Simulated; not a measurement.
# Ti_Mg in MgF2 (P4_2/mnm), charge 0, part 2 of 2

Aim: the structure, spin and electronic states of Ti_Mg in MgF2 (P4_2/mnm) with charge 0. The model is a cell of 72 host atoms with 1 Mg taken out and 1 Ti put in.

Plane-wave PAW DFT, PBEsol; relaxation and single points of a defect supercell.

So far: The starting structure; Relaxing the atoms, PBEsol.

### 3. Levels and charges at this geometry

Level of this step: plane-wave PAW DFT, PBEsol; single point of a neutral defect supercell on the structure relaxed with PBEsol; PAW set soft_1.

Defect states can disperse in a cell of this size, so the energy is taken again at a 2×2×2 shifted mesh, on the relaxed structure. This run also reports how far each state near the gap is spread, and the spin density at the nuclei.

The sampling is now a 2×2×2 shifted mesh.

The input, q0_M2.point/input.yaml:

```yaml
crystal:
  checkpoint: "../q0_M2.relax.run"
  host: checkpoint
basis:
  ecutwfc: 420
  xc_grid: 2
hamiltonian:
  xc: pbesol
  pseudopotentials: { kind: paw, paw: { folder: soft_1 }, xc_functional: pbe }
kpoints:
  mp_grid: { grid: [2, 2, 2], shift: [0.5, 0.5, 0.5] }
magnetization:
  spin_polarized: true
  initial_magnetization: 2
  spin_locking: { lock_magnetization: hard }
scf:
  occupations: { method: fermi_dirac, width: 0.01 }
  max_iter: 80
output:
  forces: true
  eigenvalues: true
  charged_corrections:
    epsilon: [2.03, 2.03, 2.06]
    static_epsilon: [5.73, 5.73, 4.84]
    defect_position: [0.5, 0.5, 0.666667]
  eigenstates: { localisation: true }
  populations: true
  efg: {}
  band_densities: [{ bands: [v1, v1] }, { bands: [c1, c1] }]
  write_density: true
  write_potential: true
  volumetric_format: npy
  elf: true
checkpoint:
  read: "../q0_M2.relax.run"
  write: "../q0_M2.point.run"
  compress: false
  write_wavefunctions: false
  write_every: 100000
```

The run is started by

```sh
> dft run input.yaml --threads 4 --pin off --max-ram 15073MiB --backend cpu --events-out ev --progress --plain --runs-dir out
```

Numbers of over 12 decimals in the logs are rounded to 6 here.

The program printed:

```text
[...]
crystal.checkpoint: the structure is that of <dir>, a `relax` run, at its step 5: its result, under pbesol at a charge of 0 e; 72 atoms read, 1 with a starting moment; crystal.structure_sha256 for this input is
[...]
Crystal: 72 atoms, lattice volume = 791.292 Å³
Basis set: ecut = 420 eV, 15483 PW (Γ), exchange–correlation on 128×128×128 points (8 copies of the dense FFT grid, shifted against one another)
Bands: 362, of which v1, the nominal top of the filled ones, is band 289 counted from 1 (288 counted from 0)
Symmetry: 1 space group operations
[...]
k-points: 4 of 8 (time reversal used)
[...]
Starting moments: Σ|m| = 2 μB on 1 of 72 sites; this step starts from the density that it was given
[...]
SCF iter   4: F=-84989.773170 eV  HF=-84989.773170 eV  |F-HF|=9.75e-9  |Δ(HF+E_count)|=   3.90e-8  Δρ=1.23e-6 (↑1.23e-6 ↓8.75e-7)  dr2=2.44e-8  dr2_m=1.66e-9  M=2.000 μB ∫|m|=2.062 μB  ethr=1.73e-11  ⟨swp⟩=10.2  Hψ=17723  notcnv=0
SCF 1 converged in 4 iterations: F = -84989.773170 eV  dr2 = 2.44e-8
[...]
SCF converged after 4 iterations
Magnetization: 2.0000 μB (290.0000 up, 288.0000 down)
Absolute magnetization: 2.0648 μB (∫|ρ↑−ρ↓|, with the PAW one-centre terms)
[...]
Per-site moments (μB) at R_I (Å): [(1.090859421564476e-5, 0.820553), (5.801905824751269e-6, 0.817883), (6.793577024899115e-5, 0.823122), [... 69 left out ...]
Free energy (F): -84989.773170 eV
[...]
Internal energy: -84989.773170 eV  (E = F + TS)
E sigma→0 (E₀):  -84989.773170 eV
Entropy (-TS):   -0.000000 eV (-0.000 meV/atom)
Fermi energy:    9.167915 (↑ 9.167915, ↓ 6.033221) eV
[...]
--- Forces (eV/Å), atoms counted from 1 ---
  atom   1  Mg     0.00221698     0.00312811    -0.01480866
  atom   2  Mg    -0.00539402     0.00384640     0.00121793
  [... 12 atoms left out ...]
  atom  15  F     -0.01028737    -0.01170456    -0.00803471
  [... 12 atoms left out ...]
  atom  28  F     -0.00027468    -0.00846803     0.01523446
  [... 5 atoms left out ...]
  atom  34  F      0.00128464     0.00769573    -0.01126260
  atom  35  F      0.00014860     0.00290429    -0.00491362
  [... 12 atoms left out ...]
  atom  48  F     -0.00029322     0.00082407     0.00815592
  [... 5 atoms left out ...]
  atom  54  F      0.00930379     0.00402922    -0.01383750
  [... 1 atom left out ...]
  atom  56  Mg    -0.00975356     0.00219674     0.00695355
  [... 5 atoms left out ...]
  atom  62  Mg    -0.00884162    -0.00998378    -0.00051136
  [... 5 atoms left out ...]
  atom  68  Ti    -0.00463798    -0.00360450    -0.00277259
  [... 2 atoms left out ...]
  atom  71  F      0.01551387     0.01359006     0.00880440
  [... 1 atom left out ...]
  max |Σ_I F_I| component: 3.19e-6 eV/Å
--- PAW observables at the nuclei: V_zz in 10²¹ V/m², potentials from the cell's mean, atoms counted from 1 ---
  [... 28 lines on atoms farther from the defect left out ...]
  atom  15  F  V_zz =    -3.967311   η = 0.7051   by run symmetry: allowed
            electrostatic potential = -735.430113 V   contact ρ = 3114.861547 e/Å³   contact ρ_s (e/Å³): all electrons -0.048837, valence -0.042247
  [... 24 lines on atoms farther from the defect left out ...]
  atom  28  F  V_zz =    -5.005491   η = 0.4488   by run symmetry: allowed
[...]
atom  34  F  V_zz =    -4.985462   η = 0.4468   by run symmetry: allowed
[...]
atom  35  F  V_zz =    -4.877012   η = 0.3421   by run symmetry: allowed
[...]
atom  48  F  V_zz =    -4.989701   η = 0.4524   by run symmetry: allowed
[...]
atom  54  F  V_zz =    -4.995245   η = 0.4481   by run symmetry: allowed
[...]
atom  56  Mg V_zz =    -0.408772   η = 0.3373   by run symmetry: allowed
[...]
atom  62  Mg V_zz =    -0.410647   η = 0.2900   by run symmetry: allowed
[...]
atom  68  Ti V_zz =    -6.415536   η = 0.5353   by run symmetry: allowed
[...]
atom  71  F  V_zz =    -3.975033   η = 0.7025   by run symmetry: allowed
[...]
--- Band table (eV; the first three rows and the last of 8) ---
[...]
[... further k-points left out ...]
--- Löwdin populations: 72 sites ---
  site symbol       q [e]    m [muB]
     0     Mg      8.3444     0.0001
     1     Mg      8.3440     0.0000
  [... 12 atoms left out ...]
    14      F      7.6767     0.0027
  [... 12 atoms left out ...]
    27      F      7.6917     0.0072
  [... 5 atoms left out ...]
    33      F      7.6912     0.0072
    34      F      7.7745     0.0007
  [... 12 atoms left out ...]
    47      F      7.6912     0.0072
  [... 5 atoms left out ...]
    53      F      7.6916     0.0073
  [... 1 atom left out ...]
    55     Mg      8.3441     0.0023
  [... 5 atoms left out ...]
    61     Mg      8.3441     0.0023
  [... 5 atoms left out ...]
    67     Ti     10.9423     1.9366
  [... 2 atoms left out ...]
    70      F      7.6765     0.0027
  [... 1 atom left out ...]
  spilling = 0.004211 (of n_electrons = 578.000000)
--- Band densities, each state counted as filled ---
  window                                       electrons  max residual (eV)  cut levels
  bands: [v1, v1]                    1.000000 + 1.000000             1.5e-4           0
  bands: [c1, c1]                    1.000000 + 1.000000             4.4e-4           0
```

It took 3.1 min on 4 threads of Arm Neoverse V2, shared host; peak memory 5.4 GiB.

Under PBEsol at a 2×2×2 shifted mesh the largest force component on this structure is 0.02 eV/Å.

States next to the filling edge at the first k-point, on the run's own zero (eigenstates.tsv). The participation number counts the atoms that a state is spread over, of 72; bands count from 0.

| spin | band | energy (eV) | occupation | participation | largest share on | share |
| --- | --- | --- | --- | --- | --- | --- |
| down | 282 | 1.945 | 1.00 | 35.0 | F69 | 0.06 |
| down | 283 | 1.949 | 1.00 | 34.2 | F53 | 0.05 |
| down | 284 | 1.996 | 1.00 | 26.3 | F9 | 0.09 |
| down | 285 | 2.018 | 1.00 | 35.9 | F3 | 0.06 |
| down | 286 | 2.026 | 1.00 | 29.0 | F39 | 0.06 |
| down | 287 | 2.224 | 1.00 | 46.0 | F60 | 0.03 |
| down | 288 | 9.842 | 0.00 | 70.7 | F35 | 0.02 |
| down | 289 | 10.290 | 0.00 | 1.5 | Ti68 | 0.82 |
| down | 290 | 10.894 | 0.00 | 2.4 | Ti68 | 0.65 |
| down | 291 | 11.049 | 0.00 | 56.5 | F33 | 0.03 |
| down | 292 | 11.101 | 0.00 | 50.4 | Ti68 | 0.06 |
| up | 284 | 1.994 | 1.00 | 26.5 | F9 | 0.09 |
| up | 285 | 2.015 | 1.00 | 34.9 | F3 | 0.06 |
| up | 286 | 2.023 | 1.00 | 28.5 | F39 | 0.06 |
| up | 287 | 2.222 | 1.00 | 45.9 | F60 | 0.03 |
| up | 288 | 8.771 | 1.00 | 1.5 | Ti68 | 0.81 |
| up | 289 | 9.011 | 1.00 | 1.5 | Ti68 | 0.81 |
| up | 290 | 9.324 | 0.00 | 1.4 | Ti68 | 0.83 |
| up | 291 | 9.831 | 0.00 | 70.7 | Ti68 | 0.02 |
| up | 292 | 10.964 | 0.00 | 9.1 | Ti68 | 0.32 |
| up | 293 | 11.062 | 0.00 | 53.7 | Ti68 | 0.03 |
| up | 294 | 11.121 | 0.00 | 7.9 | Ti68 | 0.35 |

Under PBEsol at the first k-point of a 2×2×2 shifted mesh, the highest filled state is spin up, spread over 1 of 72 atoms, and the lowest empty one, 0.31 eV above it, is spin up, spread over 1 of 72 atoms.

Löwdin populations of the atoms near the centre, and their excess over far atoms of the same element, which can also hold differences between inequivalent host sites (the log counts sites from 0):

| atom | distance from the centre (Å) | electrons | excess |
| --- | --- | --- | --- |
| Ti68 | 0.00 | 10.942 | - |
| F71 | 2.05 | 7.677 | -0.100 |
| F15 | 2.05 | 7.677 | -0.100 |
| F34 | 2.10 | 7.691 | -0.085 |
| F54 | 2.11 | 7.692 | -0.085 |
| F48 | 2.11 | 7.691 | -0.085 |
| F28 | 2.11 | 7.692 | -0.085 |
| Mg56 | 3.09 | 8.344 | 0.000 |

The largest moments in the atoms' spheres: Ti68 1.31, F28 0.01, F54 0.01, F34 0.01, F48 0.01, F71 0.00 μB.

Isotropic hyperfine couplings from the contact spin densities (Fermi contact term with core polarisation, no dipolar part), the largest:

```
atom  isotope  distance from the centre (Å)  contact spin density (e/Å³)  A (MHz)
Ti68     47Ti                          0.00                        -1.36     25.4
 F71      19F                          2.05                      -0.0489    -15.2
 F15      19F                          2.05                      -0.0488    -15.2
 F35      19F                          3.52                       0.0282      8.8
 F33      19F                          3.52                       0.0279      8.7
 F51      19F                          3.52                       0.0277      8.6
 F53      19F                          3.52                       0.0275      8.6
 F34      19F                          2.10                      -0.0187     -5.8
 F28      19F                          2.11                      -0.0186     -5.8
 F54      19F                          2.11                      -0.0185     -5.8
```

Spin density in the ab plane at fractional z = 0.667, through the centre, with atoms of Mg and F and Ti within 0.45 Å of it.

Ten even steps from '0' (0.0 e/Å³) to '9' (1.2 e/Å³), each cell a mean:
```
00000000000000000000000000
00000000000000000000000000
00000000000000000000000000
00000000000000000000000000
00000000000000000000000000
00000000000000000000000000
00000000000000000000000000
00000000000000000000000000
00000000000000000000000000
00000000000110000000000000
00000000001353100000000000
00000000000289400000000000
00000000000057620000000000
00000000000002310000000000
00000000000000000000000000
00000000000000000000000000
00000000000000000000000000
00000000000000000000000000
00000000000000000000000000
00000000000000000000000000
00000000000000000000000000
00000000000000000000000000
00000000000000000000000000
00000000000000000000000000
```
Columns run along a (9.3 Å), rows up along b (9.3 Å). Atoms in or near the plane, at fractional coordinates: Mg at (0.00, 0.00), F at (0.34, 0.34), F at (0.15, 0.15), Mg at (0.00, 0.50), F at (0.35, 0.85), F at (0.15, 0.65), Mg at (0.50, 0.00), F at (0.85, 0.35), F at (0.65, 0.15), Ti at (0.50, 0.50), F at (0.85, 0.85), F at (0.66, 0.66).

Valence density in the ab plane at fractional z = 0.667, through the centre, with atoms of Mg and F and Ti within 0.45 Å of it. It is the smooth field of the valence electrons, not physical close to the nuclei.

Ten steps, logarithmic in the rise over the least value, from '0' (0 e/Å³) to '9' (23 e/Å³), each cell a mean:
```
86100000011388610000001137
31000001332123100000133312
00000013675210000001367531
00000014786310000001478631
00000013565200000001356520
00011101232000001111122200
00244310000000024542000000
01478520000000147863000000
01478620000000147863000000
11355410000123224541000000
74122100001466521110000026
97200000001578730000000048
86100000011477630000001137
42000001332245420000133313
00000013675211100001367521
00000015786200000001478630
00000014675200000001366520
00011111332000001110122200
00244310000000024431000000
01477520000000147762000000
01578620000000147862000000
11355310000001135541000000
64122100000156411210000015
97200000000499710000000049
```
Columns run along a (9.3 Å), rows up along b (9.3 Å). Atoms in or near the plane, at fractional coordinates: Mg at (0.00, 0.00), F at (0.34, 0.34), F at (0.15, 0.15), Mg at (0.00, 0.50), F at (0.35, 0.85), F at (0.15, 0.65), Mg at (0.50, 0.00), F at (0.85, 0.35), F at (0.65, 0.15), Ti at (0.50, 0.50), F at (0.85, 0.85), F at (0.66, 0.66).

ELF of down spins in the ab plane at fractional z = 0.667, through the centre, with atoms of Mg and F and Ti within 0.45 Å of it. It is the smooth field of the valence electrons, not physical close to the nuclei.

Values, 13 rows by 16 columns, each cell a mean:
```
0.24 0.07 0.02 0.02 0.26 0.50 0.32 0.20 0.24 0.07 0.02 0.02 0.27 0.52 0.33 0.20
0.02 0.02 0.02 0.11 0.68 0.70 0.76 0.35 0.03 0.02 0.02 0.11 0.67 0.70 0.76 0.36
0.02 0.05 0.11 0.10 0.52 0.74 0.74 0.35 0.02 0.06 0.13 0.10 0.49 0.74 0.74 0.34
0.11 0.57 0.72 0.55 0.15 0.23 0.20 0.04 0.11 0.57 0.73 0.60 0.17 0.21 0.18 0.03
0.19 0.76 0.66 0.76 0.32 0.02 0.01 0.02 0.14 0.69 0.67 0.76 0.34 0.02 0.02 0.02
0.19 0.32 0.65 0.54 0.13 0.01 0.09 0.54 0.59 0.31 0.56 0.52 0.11 0.02 0.02 0.15
0.24 0.12 0.06 0.04 0.06 0.13 0.23 0.75 0.73 0.47 0.03 0.03 0.07 0.17 0.09 0.27
0.11 0.03 0.02 0.07 0.54 0.73 0.50 0.33 0.42 0.11 0.01 0.08 0.55 0.75 0.64 0.19
0.02 0.02 0.02 0.14 0.71 0.66 0.77 0.37 0.02 0.01 0.02 0.13 0.68 0.67 0.77 0.43
0.03 0.27 0.42 0.23 0.30 0.61 0.53 0.15 0.04 0.29 0.45 0.25 0.25 0.57 0.51 0.15
0.20 0.74 0.70 0.72 0.22 0.04 0.03 0.01 0.21 0.73 0.70 0.73 0.24 0.04 0.03 0.01
0.13 0.63 0.74 0.73 0.23 0.02 0.02 0.04 0.13 0.61 0.74 0.72 0.23 0.02 0.02 0.04
0.25 0.15 0.31 0.22 0.03 0.02 0.04 0.25 0.25 0.15 0.29 0.21 0.03 0.02 0.03 0.26
```
Columns run along a (9.3 Å), rows up along b (9.3 Å). Atoms in or near the plane, at fractional coordinates: Mg at (0.00, 0.00), F at (0.34, 0.34), F at (0.15, 0.15), Mg at (0.00, 0.50), F at (0.35, 0.85), F at (0.15, 0.65), Mg at (0.50, 0.00), F at (0.85, 0.35), F at (0.65, 0.15), Ti at (0.50, 0.50), F at (0.85, 0.85), F at (0.66, 0.66).

From the caveats of place-levels on the PBEsol run of this state at a 2×2×2 shifted mesh, each cut to its opening words:

- charge 0 (2 μB): flagged: stability check not made

### 4. Outcome

```json
{
 "charge": "0",
 "total moment": "2.00 μB, locked in the input",
 "energy gained in the first finished relaxation of this state as set up": "1.28 eV, from the randomly displaced start",
 "largest displacement from the ideal sites": "0.11 Å",
 "neighbours of Ti68": "F 2.05, F 2.05, F 2.11, F 2.11, F 2.11, F 2.11 Å",
 "move of Ti68 off its site": "0.00 Å",
 "highest filled state at the first k-point": "spin up, spread over 1 of 72 atoms",
 "lowest empty state at the first k-point": "0.31 eV above it, spin up, spread over 1 of 72 atoms",
 "largest moment in an atom's sphere": "1.31 μB on Ti68",
 "largest contact hyperfine coupling": "25 MHz (47Ti, Ti68)"
}
```

In words: At charge 0 the cell relaxes by 1.28 eV from its start (a figure that depends in part on that start) in its first finished relaxation; after the last one (PBEsol) atoms stand up to 0.11 Å from the ideal sites; at the first k-point the highest filled state is spread over 1 of 72 atoms and the lowest empty one lies 0.31 eV above it. place-levels (PBEsol) holds charge 0 at 2 μB (lowest) and 0 μB (0.96 eV over the lowest), and puts (+1/0) at 5.23 eV and (0/−1) at 6.89 eV (with band filling) above the valence top, with a gap of 6.89 eV. The energy fell by 1.279 eV from the randomly displaced start; against the sites as typed, F28 ends farthest off, by 0.11 Å. Keep in mind: PBEsol makes the gap too small and tends to spread out bound carriers.

[Logs are printed without paths, hosts, clocks, repeated set-up lines and the standing remarks that a program may print on its own settings, such as how far it seeks lower states.]

[Hosts, paths, dates, database ids (printed as entryN), source tags and the programs' standing remarks are cut or masked in the printed files.]

[A defect's name tells the site on which it was built; relaxed atoms can leave that site.]

[For some hosts the program warned that the k-mesh of the response run may be too coarse for force constants and the static dielectric constant; such warnings are not shown here.]
